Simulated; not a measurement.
## Magnetic state of CrCl3 from several starts

Does CrCl3 prefer parallel or opposed moments?

Calculated with an electronic-structure code; PBEsol with U = 3.5 eV on Cr d; plane-wave spin-polarised DFT, collinear, default PAW files, self-consistent single point.

This is a report of a sequence of runs, with most program output left out.

### 1. The starting structure

The structure is trigonal, space group R-3 (No. 148). The conventional cell has a = 5.996 Å, b = 5.996 Å, c = 17.885 Å, α = 90.00°, β = 90.00°, γ = 120.00°. Nearest to Cr lie 6 Cl at 2.35 Å. Nearest to Cl lie 2 Cr at 2.35 Å. Farther neighbours and most contacts between anions are not listed.

### 2. Start 1: ferro ++

The density is converged from the given moments; the state reached depends on that start.

All moments start parallel, the simplest order.

File input.yaml:

```yaml
crystal:
  lattice:
    - [2.9980550308, 1.7309278791, 5.9617363935]
    - [-2.9980550308, 1.7309278791, 5.9617363935]
    - [0.0, -3.4618557582, 5.9617363935]
  atoms:
    - { symbol: Cr, position: [0.33346941, 0.33346941, 0.33346941], spin: 3.0 }
    - { symbol: Cr, position: [0.66653059, 0.66653059, 0.66653059], spin: 3.0 }
    - { symbol: Cl, position: [0.7189922, 0.07437532, 0.43065408] }
    - { symbol: Cl, position: [0.92562468, 0.56934592, 0.2810078] }
    - { symbol: Cl, position: [0.07437532, 0.43065408, 0.7189922] }
    - { symbol: Cl, position: [0.56934592, 0.2810078, 0.92562468] }
    - { symbol: Cl, position: [0.2810078, 0.92562468, 0.56934592] }
    - { symbol: Cl, position: [0.43065408, 0.7189922, 0.07437532] }
magnetization:
  spin_polarized: true
kpoints:
  mp_grid: { grid: [6, 6, 6] }
hamiltonian:
  xc: pbesol
  hubbard:
    sites: [{ species: Cr, l: d, u_eff: 3.5 }]
    projectors: ortho-atomic
scf:
  occupations: { method: fermi_dirac, width: 0.1 }
checkpoint:
  write: ground.run
  compress: false
  write_wavefunctions: false
  write_every: 100000
```

On the command line:

```sh
$ dft run input.yaml --threads 8 --pin off --max-ram 15360MiB --backend cpu --events-out ev --progress --plain --runs-dir out
```

The job ended after 19 s (8 threads of Arm Neoverse N1, shared host; peak memory 1.1 GiB; 2.3 min of CPU time).

Site moment by atom:

```
atom  site moment (μB)
 Cr1              2.82
 Cr2              2.82
 Cl3             -0.07
 Cl4             -0.07
 Cl5             -0.07
 Cl6             -0.07
 Cl7             -0.07
 Cl8             -0.07
```

The run ends ferromagnetic, with moments up to 2.82 μB.

### 3. Run 2 (antiferro +−)

Opposed moments come next; the k mesh has the same density, so that energies compare.

The shells start from the occupation matrices of the lowest run so far, in the hope that the orders share one orbital state.

File input.yaml:

```yaml
crystal:
  lattice:
    - [2.9980550308, 1.7309278791, 5.9617363935]
    - [-2.9980550308, 1.7309278791, 5.9617363935]
    - [0.0, -3.4618557582, 5.9617363935]
  atoms:
    - { symbol: Cr, position: [0.33346941, 0.33346941, 0.33346941], spin: 3.0 }
    - { symbol: Cr, position: [0.66653059, 0.66653059, 0.66653059], spin: -3.0 }
    - { symbol: Cl, position: [0.7189922, 0.07437532, 0.43065408] }
    - { symbol: Cl, position: [0.92562468, 0.56934592, 0.2810078] }
    - { symbol: Cl, position: [0.07437532, 0.43065408, 0.7189922] }
    - { symbol: Cl, position: [0.56934592, 0.2810078, 0.92562468] }
    - { symbol: Cl, position: [0.2810078, 0.92562468, 0.56934592] }
    - { symbol: Cl, position: [0.43065408, 0.7189922, 0.07437532] }
magnetization:
  spin_polarized: true
kpoints:
  mp_grid: { grid: [6, 6, 6] }
hamiltonian:
  xc: pbesol
  hubbard:
    occupation_matrices:
      a0_more:
        matrix:
          - [0.9876, 0.0, 0.0, 0.0, 0.0]
          - [0.0, 0.6132, 0.0, 0.2643, -0.0004]
          - [0.0, 0.0, 0.6132, -0.0004, -0.2643]
          - [0.0, 0.2643, -0.0004, 0.8028, 0.0]
          - [0.0, -0.0004, -0.2643, 0.0, 0.8028]
      a0_less:
        matrix:
          - [0.0663, 0.0, 0.0, 0.0, 0.0]
          - [0.0, 0.1813, 0.0, -0.0781, 0.0001]
          - [0.0, 0.0, 0.1813, 0.0001, 0.0781]
          - [0.0, -0.0781, 0.0001, 0.1285, 0.0]
          - [0.0, 0.0001, 0.0781, 0.0, 0.1285]
      a1_more:
        matrix:
          - [0.9876, 0.0, 0.0, 0.0, 0.0]
          - [0.0, 0.6132, 0.0, 0.2643, -0.0004]
          - [0.0, 0.0, 0.6132, -0.0004, -0.2643]
          - [0.0, 0.2643, -0.0004, 0.8028, 0.0]
          - [0.0, -0.0004, -0.2643, 0.0, 0.8028]
      a1_less:
        matrix:
          - [0.0663, 0.0, 0.0, 0.0, 0.0]
          - [0.0, 0.1813, 0.0, -0.0781, 0.0001]
          - [0.0, 0.0, 0.1813, 0.0001, 0.0781]
          - [0.0, -0.0781, 0.0001, 0.1285, 0.0]
          - [0.0, 0.0001, 0.0781, 0.0, 0.1285]
    sites:
      - { site: 0, l: d, u_eff: 3.5, starting_ns: [{ spin: up, occupation_matrix: a0_more }, { spin: down, occupation_matrix: a0_less }] }
      - { site: 1, l: d, u_eff: 3.5, starting_ns: [{ spin: up, occupation_matrix: a1_less }, { spin: down, occupation_matrix: a1_more }] }
    projectors: ortho-atomic
scf:
  occupations: { method: fermi_dirac, width: 0.1 }
  lower_state_search: "off"
checkpoint:
  write: ground.run
  compress: false
  write_wavefunctions: false
  write_every: 100000
```

Wall time 23 s (8 threads); peak memory 1 GiB.

Site moment by atom:

```
atom  site moment (μB)
 Cr1              2.79
 Cr2             -2.79
 Cl3              0.00
 Cl4              0.00
 Cl5              0.00
 Cl6              0.00
 Cl7              0.00
 Cl8              0.00
```

The run ends antiferromagnetic, with moments up to 2.79 μB, 5.87 meV an atom above the first run in free energy.

### 4. Start 3: antiferro q=(0,1/2,1/2) +−−+

Wavevectors q are in fractions of the reciprocal vectors of the first cell as typed.

The shells start from the occupation matrices of the lowest run so far, in the hope that the orders share one orbital state.

This order needs a doubled cell of 16 atoms.

File input.yaml:

```yaml
crystal:
  lattice:
    - [2.9980550308, 1.7309278791, 5.9617363935]
    - [-5.9961100616, 3.4618557582, 11.923472787]
    - [-2.9980550308, -1.7309278791, 11.923472787]
  atoms:
    - { symbol: Cr, position: [0.33346941, 0.0, 0.33346941], spin: 3.0 }
    - { symbol: Cr, position: [0.33346941, 0.5, 0.33346941], spin: -3.0 }
    - { symbol: Cr, position: [0.66653059, 0.0, 0.66653059], spin: -3.0 }
    - { symbol: Cr, position: [0.66653059, 0.5, 0.66653059], spin: 3.0 }
    - { symbol: Cl, position: [0.7189922, 0.82186062, 0.43065408] }
    - { symbol: Cl, position: [0.7189922, 0.32186062, 0.43065408] }
    - { symbol: Cl, position: [0.92562468, 0.14416906, 0.2810078] }
    - { symbol: Cl, position: [0.92562468, 0.64416906, 0.2810078] }
    - { symbol: Cl, position: [0.07437532, 0.85583094, 0.7189922] }
    - { symbol: Cl, position: [0.07437532, 0.35583094, 0.7189922] }
    - { symbol: Cl, position: [0.56934592, 0.67769156, 0.92562468] }
    - { symbol: Cl, position: [0.56934592, 0.17769156, 0.92562468] }
    - { symbol: Cl, position: [0.2810078, 0.17813938, 0.56934592] }
    - { symbol: Cl, position: [0.2810078, 0.67813938, 0.56934592] }
    - { symbol: Cl, position: [0.43065408, 0.32230844, 0.07437532] }
    - { symbol: Cl, position: [0.43065408, 0.82230844, 0.07437532] }
magnetization:
  spin_polarized: true
kpoints:
  mp_grid: { grid: [6, 3, 6] }
hamiltonian:
  xc: pbesol
  hubbard:
    occupation_matrices:
      a0_more:
        matrix:
          - [0.9876, 0.0, 0.0, 0.0, 0.0]
          - [0.0, 0.6132, 0.0, 0.2643, -0.0004]
          - [0.0, 0.0, 0.6132, -0.0004, -0.2643]
          - [0.0, 0.2643, -0.0004, 0.8028, 0.0]
          - [0.0, -0.0004, -0.2643, 0.0, 0.8028]
      a0_less:
        matrix:
          - [0.0663, 0.0, 0.0, 0.0, 0.0]
          - [0.0, 0.1813, 0.0, -0.0781, 0.0001]
          - [0.0, 0.0, 0.1813, 0.0001, 0.0781]
          - [0.0, -0.0781, 0.0001, 0.1285, 0.0]
          - [0.0, 0.0001, 0.0781, 0.0, 0.1285]
      a1_more:
        matrix:
          - [0.9876, 0.0, 0.0, 0.0, 0.0]
          - [0.0, 0.6132, 0.0, 0.2643, -0.0004]
          - [0.0, 0.0, 0.6132, -0.0004, -0.2643]
          - [0.0, 0.2643, -0.0004, 0.8028, 0.0]
          - [0.0, -0.0004, -0.2643, 0.0, 0.8028]
      a1_less:
        matrix:
          - [0.0663, 0.0, 0.0, 0.0, 0.0]
          - [0.0, 0.1813, 0.0, -0.0781, 0.0001]
          - [0.0, 0.0, 0.1813, 0.0001, 0.0781]
          - [0.0, -0.0781, 0.0001, 0.1285, 0.0]
          - [0.0, 0.0001, 0.0781, 0.0, 0.1285]
    sites:
      - { site: 0, l: d, u_eff: 3.5, starting_ns: [{ spin: up, occupation_matrix: a0_more }, { spin: down, occupation_matrix: a0_less }] }
      - { site: 1, l: d, u_eff: 3.5, starting_ns: [{ spin: up, occupation_matrix: a0_less }, { spin: down, occupation_matrix: a0_more }] }
      - { site: 2, l: d, u_eff: 3.5, starting_ns: [{ spin: up, occupation_matrix: a1_less }, { spin: down, occupation_matrix: a1_more }] }
      - { site: 3, l: d, u_eff: 3.5, starting_ns: [{ spin: up, occupation_matrix: a1_more }, { spin: down, occupation_matrix: a1_less }] }
    projectors: ortho-atomic
scf:
  occupations: { method: fermi_dirac, width: 0.1 }
  lower_state_search: "off"
checkpoint:
  write: ground.run
  compress: false
  write_wavefunctions: false
  write_every: 100000
```

The job ended after 55 s (8 threads; peak memory 4 GiB).

Site moment by atom:

```
atom  site moment (μB)
 Cr1              2.81
 Cr2             -2.81
 Cr3             -2.81
 Cr4              2.81
 Cl5             -0.06
 Cl6              0.06
 Cl7              0.00
 Cl8              0.00
 Cl9              0.00
Cl10              0.00
Cl11              0.06
Cl12             -0.06
Cl13              0.06
Cl14             -0.06
Cl15             -0.06
Cl16              0.06
```

The run ends antiferromagnetic, with moments up to 2.81 μB, 2.44 meV an atom above the first run in free energy.

### 5. Run 4 (antiferro q=(1/2,1/2,1/2) +−+−)

A self-consistent run from these starting moments shows which magnetic state they lead to.

To compare like with like, the orbital state of the lowest run so far is carried over.

This order needs a doubled cell of 16 atoms.

This run holds the same structure in another cell (a 6.894 → 13.788 Å, b 13.788 → 12.416 Å, α 25.8 → 27.9°, β 46.3 → 25.8°, γ 51.6 → 25.8°).

File input.yaml:

```yaml
crystal:
  lattice:
    - [5.9961100616, 3.4618557582, 11.923472787]
    - [0.0, 3.4618557582, 11.923472787]
    - [2.9980550308, -1.7309278791, 11.923472787]
  atoms:
    - { symbol: Cr, position: [0.833265295, 0.33346941, 0.33346941], spin: 3.0 }
    - { symbol: Cr, position: [0.333265295, 0.33346941, 0.33346941], spin: -3.0 }
    - { symbol: Cr, position: [0.666734705, 0.66653059, 0.66653059], spin: 3.0 }
    - { symbol: Cr, position: [0.166734705, 0.66653059, 0.66653059], spin: -3.0 }
    - { symbol: Cl, position: [0.1069814, 0.07437532, 0.43065408] }
    - { symbol: Cl, position: [0.6069814, 0.07437532, 0.43065408] }
    - { symbol: Cl, position: [0.03763548, 0.56934592, 0.2810078] }
    - { symbol: Cl, position: [0.53763548, 0.56934592, 0.2810078] }
    - { symbol: Cl, position: [0.46236452, 0.43065408, 0.7189922] }
    - { symbol: Cl, position: [0.96236452, 0.43065408, 0.7189922] }
    - { symbol: Cl, position: [0.68135672, 0.2810078, 0.92562468] }
    - { symbol: Cl, position: [0.18135672, 0.2810078, 0.92562468] }
    - { symbol: Cl, position: [0.3930186, 0.92562468, 0.56934592] }
    - { symbol: Cl, position: [0.8930186, 0.92562468, 0.56934592] }
    - { symbol: Cl, position: [0.81864328, 0.7189922, 0.07437532] }
    - { symbol: Cl, position: [0.31864328, 0.7189922, 0.07437532] }
magnetization:
  spin_polarized: true
kpoints:
  mp_grid: { grid: [3, 6, 6] }
hamiltonian:
  xc: pbesol
  hubbard:
    occupation_matrices:
      a0_more:
        matrix:
          - [0.9876, 0.0, 0.0, 0.0, 0.0]
          - [0.0, 0.6132, 0.0, 0.2643, -0.0004]
          - [0.0, 0.0, 0.6132, -0.0004, -0.2643]
          - [0.0, 0.2643, -0.0004, 0.8028, 0.0]
          - [0.0, -0.0004, -0.2643, 0.0, 0.8028]
      a0_less:
        matrix:
          - [0.0663, 0.0, 0.0, 0.0, 0.0]
          - [0.0, 0.1813, 0.0, -0.0781, 0.0001]
          - [0.0, 0.0, 0.1813, 0.0001, 0.0781]
          - [0.0, -0.0781, 0.0001, 0.1285, 0.0]
          - [0.0, 0.0001, 0.0781, 0.0, 0.1285]
      a1_more:
        matrix:
          - [0.9876, 0.0, 0.0, 0.0, 0.0]
          - [0.0, 0.6132, 0.0, 0.2643, -0.0004]
          - [0.0, 0.0, 0.6132, -0.0004, -0.2643]
          - [0.0, 0.2643, -0.0004, 0.8028, 0.0]
          - [0.0, -0.0004, -0.2643, 0.0, 0.8028]
      a1_less:
        matrix:
          - [0.0663, 0.0, 0.0, 0.0, 0.0]
          - [0.0, 0.1813, 0.0, -0.0781, 0.0001]
          - [0.0, 0.0, 0.1813, 0.0001, 0.0781]
          - [0.0, -0.0781, 0.0001, 0.1285, 0.0]
          - [0.0, 0.0001, 0.0781, 0.0, 0.1285]
    sites:
      - { site: 0, l: d, u_eff: 3.5, starting_ns: [{ spin: up, occupation_matrix: a0_more }, { spin: down, occupation_matrix: a0_less }] }
      - { site: 1, l: d, u_eff: 3.5, starting_ns: [{ spin: up, occupation_matrix: a0_less }, { spin: down, occupation_matrix: a0_more }] }
      - { site: 2, l: d, u_eff: 3.5, starting_ns: [{ spin: up, occupation_matrix: a1_more }, { spin: down, occupation_matrix: a1_less }] }
      - { site: 3, l: d, u_eff: 3.5, starting_ns: [{ spin: up, occupation_matrix: a1_less }, { spin: down, occupation_matrix: a1_more }] }
    projectors: ortho-atomic
scf:
  occupations: { method: fermi_dirac, width: 0.1 }
  lower_state_search: "off"
checkpoint:
  write: ground.run
  compress: false
  write_wavefunctions: false
  write_every: 100000
```

Wall time 25 s (8 threads); peak memory 2.8 GiB.

The run ends antiferromagnetic, with moments up to 2.79 μB, 5.92 meV an atom above the first run in free energy.

### 6. Run 5 (antiferro q=(0,0,1/2) +−−+)

To compare like with like, the orbital state of the lowest run so far is carried over.

This order needs a doubled cell of 16 atoms.

This run holds the same structure in another cell (a 13.788 → 6.894 Å, b 12.416 → 6.894 Å, c 12.416 → 13.788 Å, α 27.9 → 51.6°, β 25.8 → 51.6°, γ 25.8 → 51.6°).

File input.yaml:

```yaml
crystal:
  lattice:
    - [2.9980550308, 1.7309278791, 5.9617363935]
    - [-2.9980550308, 1.7309278791, 5.9617363935]
    - [0.0, -6.9237115164, 11.923472787]
  atoms:
    - { symbol: Cr, position: [0.33346941, 0.33346941, 0.166734705], spin: 3.0 }
    - { symbol: Cr, position: [0.33346941, 0.33346941, 0.666734705], spin: -3.0 }
    - { symbol: Cr, position: [0.66653059, 0.66653059, 0.333265295], spin: -3.0 }
    - { symbol: Cr, position: [0.66653059, 0.66653059, 0.833265295], spin: 3.0 }
    - { symbol: Cl, position: [0.7189922, 0.07437532, 0.21532704] }
    - { symbol: Cl, position: [0.7189922, 0.07437532, 0.71532704] }
    - { symbol: Cl, position: [0.92562468, 0.56934592, 0.1405039] }
    - { symbol: Cl, position: [0.92562468, 0.56934592, 0.6405039] }
    - { symbol: Cl, position: [0.07437532, 0.43065408, 0.3594961] }
    - { symbol: Cl, position: [0.07437532, 0.43065408, 0.8594961] }
    - { symbol: Cl, position: [0.56934592, 0.2810078, 0.46281234] }
    - { symbol: Cl, position: [0.56934592, 0.2810078, 0.96281234] }
    - { symbol: Cl, position: [0.2810078, 0.92562468, 0.28467296] }
    - { symbol: Cl, position: [0.2810078, 0.92562468, 0.78467296] }
    - { symbol: Cl, position: [0.43065408, 0.7189922, 0.03718766] }
    - { symbol: Cl, position: [0.43065408, 0.7189922, 0.53718766] }
magnetization:
  spin_polarized: true
kpoints:
  mp_grid: { grid: [6, 6, 3] }
hamiltonian:
  xc: pbesol
  hubbard:
    occupation_matrices:
      a0_more:
        matrix:
          - [0.9876, 0.0, 0.0, 0.0, 0.0]
          - [0.0, 0.6132, 0.0, 0.2643, -0.0004]
          - [0.0, 0.0, 0.6132, -0.0004, -0.2643]
          - [0.0, 0.2643, -0.0004, 0.8028, 0.0]
          - [0.0, -0.0004, -0.2643, 0.0, 0.8028]
      a0_less:
        matrix:
          - [0.0663, 0.0, 0.0, 0.0, 0.0]
          - [0.0, 0.1813, 0.0, -0.0781, 0.0001]
          - [0.0, 0.0, 0.1813, 0.0001, 0.0781]
          - [0.0, -0.0781, 0.0001, 0.1285, 0.0]
          - [0.0, 0.0001, 0.0781, 0.0, 0.1285]
      a1_more:
        matrix:
          - [0.9876, 0.0, 0.0, 0.0, 0.0]
          - [0.0, 0.6132, 0.0, 0.2643, -0.0004]
          - [0.0, 0.0, 0.6132, -0.0004, -0.2643]
          - [0.0, 0.2643, -0.0004, 0.8028, 0.0]
          - [0.0, -0.0004, -0.2643, 0.0, 0.8028]
      a1_less:
        matrix:
          - [0.0663, 0.0, 0.0, 0.0, 0.0]
          - [0.0, 0.1813, 0.0, -0.0781, 0.0001]
          - [0.0, 0.0, 0.1813, 0.0001, 0.0781]
          - [0.0, -0.0781, 0.0001, 0.1285, 0.0]
          - [0.0, 0.0001, 0.0781, 0.0, 0.1285]
    sites:
      - { site: 0, l: d, u_eff: 3.5, starting_ns: [{ spin: up, occupation_matrix: a0_more }, { spin: down, occupation_matrix: a0_less }] }
      - { site: 1, l: d, u_eff: 3.5, starting_ns: [{ spin: up, occupation_matrix: a0_less }, { spin: down, occupation_matrix: a0_more }] }
      - { site: 2, l: d, u_eff: 3.5, starting_ns: [{ spin: up, occupation_matrix: a1_less }, { spin: down, occupation_matrix: a1_more }] }
      - { site: 3, l: d, u_eff: 3.5, starting_ns: [{ spin: up, occupation_matrix: a1_more }, { spin: down, occupation_matrix: a1_less }] }
    projectors: ortho-atomic
scf:
  occupations: { method: fermi_dirac, width: 0.1 }
  lower_state_search: "off"
checkpoint:
  write: ground.run
  compress: false
  write_wavefunctions: false
  write_every: 100000
```

The job ended after 46 s (8 threads; peak memory 3.9 GiB; 6 min of CPU time).

The run ends antiferromagnetic, with moments up to 2.80 μB, 4.47 meV an atom above the first run in free energy.

(Continued in part 2 of 2.)

[Logs and program files are shortened in this print: banners, set-up blocks, solver, clock and traceback lines can be left out without a mark of their own.]

[Logs are printed without paths, hosts, clocks, repeated set-up lines and the standing remarks that a program may print on its own settings, such as how far it seeks lower states.]

[Hosts, paths, dates, database ids (printed as entryN), source tags and the programs' standing remarks are cut or masked in the printed files.]

[Where a cell is said to come from a database of computed structures, the database is the Materials Project.]
